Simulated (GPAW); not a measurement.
Planning a run of GPAW 26.7.0 on MoS2 (P6_3/mmc). The input:

```python
import json
import numpy as np
from gpaw.mpi import world
from gpaw import GPAW

calc = GPAW('gs.gpw').fixed_density(kpts={'size': (6, 6, 2), 'gamma': True},
    parallel={'domain': 1, 'band': 1},
    txt='nscf.txt')
calc.diagonalize_full_hamiltonian(nbands=253)
calc.write('full.gpw', mode='all')
res = {}
kpts = calc.get_ibz_k_points()
res['kpts'] = kpts
res['eigenvalues'] = [calc.get_eigenvalues(kpt=k) for k in range(len(kpts))]
res['n_electrons'] = calc.get_number_of_electrons()

if world.rank == 0:
    with open('result.json', 'w') as f:
        json.dump(res, f, default=lambda x: x.tolist())
```

The database entry behind the starting cell differs from later determinations by our own check (about 0.3 % long), so it need not match the best structure at ambient conditions.

```sh
mpirun -n 8 gpaw python run.py
```

The stored states that it reads are on a 6×6×2 mesh. The structure is hexagonal, space group P6_3/mmc (No. 194). Conventional cell: a = 3.169 Å, b = 3.169 Å, c = 12.324 Å, α = 90.00°, β = 90.00°, γ = 120.00°. Mo has 6 S at 2.41 Å nearest. Nearest to S lie 3 Mo at 2.41 Å. Farther neighbours and most contacts between anions are not listed.

How long will it take on 8 MPI ranks of Intel Xeon 6975P-C (Granite Rapids), shared host, and how much memory?

It took 23 s; on shared hardware allow 11 s to 46 s. Peak host memory was 4.5 GiB.

[Paths, hosts, dates, memory and timing lines, banners, echoed tables and standing remarks are left out of the program output.]

[Logs are printed without paths, hosts, clocks, repeated set-up lines and the standing remarks that a program may print on its own settings, such as how far it seeks lower states.]

[Runs of the session that timed out or met a known fault of the program may be left out.]

[Hosts, paths, dates, database ids (printed as entryN), source tags and the programs' standing remarks are cut or masked in the printed files.]
